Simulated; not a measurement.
Rows from a G0W0 calculation on WO3 (P4/nmm) (G0W0 on LDA, plane waves, PAW; PAW set soft_1; 4×4×4 mesh, 251 empty bands, screening to 100 eV, plasmon pole, PAW set soft_1 files), in eV. Spin-orbit coupling is left out.

The database entry behind the starting cell lists a temperature of 1200 K, so it need not match the best structure at ambient conditions.

```tsv
row	Σx	Σc	Vxc	Z
A	-15.47	-3.98	-20.49	0.82
B	-17.26	-4.28	-22.97	0.78
C	-15.50	-3.96	-20.50	0.82
D	-26.38	4.85	-21.66	0.76
E	-26.36	4.84	-21.64	0.76
F	-15.57	-3.82	-20.57	0.81
```

**Question.** Which rows are filled states and which are empty ones, and how can one tell?

Filled: D and E. Empty: A, B, C and F. The sign of Σc tells: for a filled state bare exchange, which holds its interaction with itself, lies below Vxc (Σx − Vxc is -4.7 eV or lower here) and screening gives part back as a positive Σc. For an empty state Σx lies above Vxc (+5.0 eV or more) and the Coulomb hole leaves Σc negative.

Cost of the run (G0W0, LDA, WO3, 8 atoms, k-mesh 4×4×4, cutoff 420 eV, 251 empty bands, screening cutoff 100 eV, plasmon pole): 21 s of wall time on 1 × NVIDIA H100 80GB HBM3 (shared by up to 3 runs) with 4 threads of AMD EPYC 7R13 (Zen 3), shared host.

[Paths, hosts, dates, memory and timing lines, banners, echoed tables and standing remarks are left out of the program output.]

[Logs are printed without paths, hosts, clocks, repeated set-up lines and the standing remarks that a program may print on its own settings, such as how far it seeks lower states.]

[Runs of the session that timed out or met a known fault of the program may be left out.]

[Cells called generated may have been cut or substituted from an entry of the Crystallography Open Database or the Materials Project.]

[Hosts, paths, dates, database ids (printed as entryN), source tags and the programs' standing remarks are cut or masked in the printed files.]
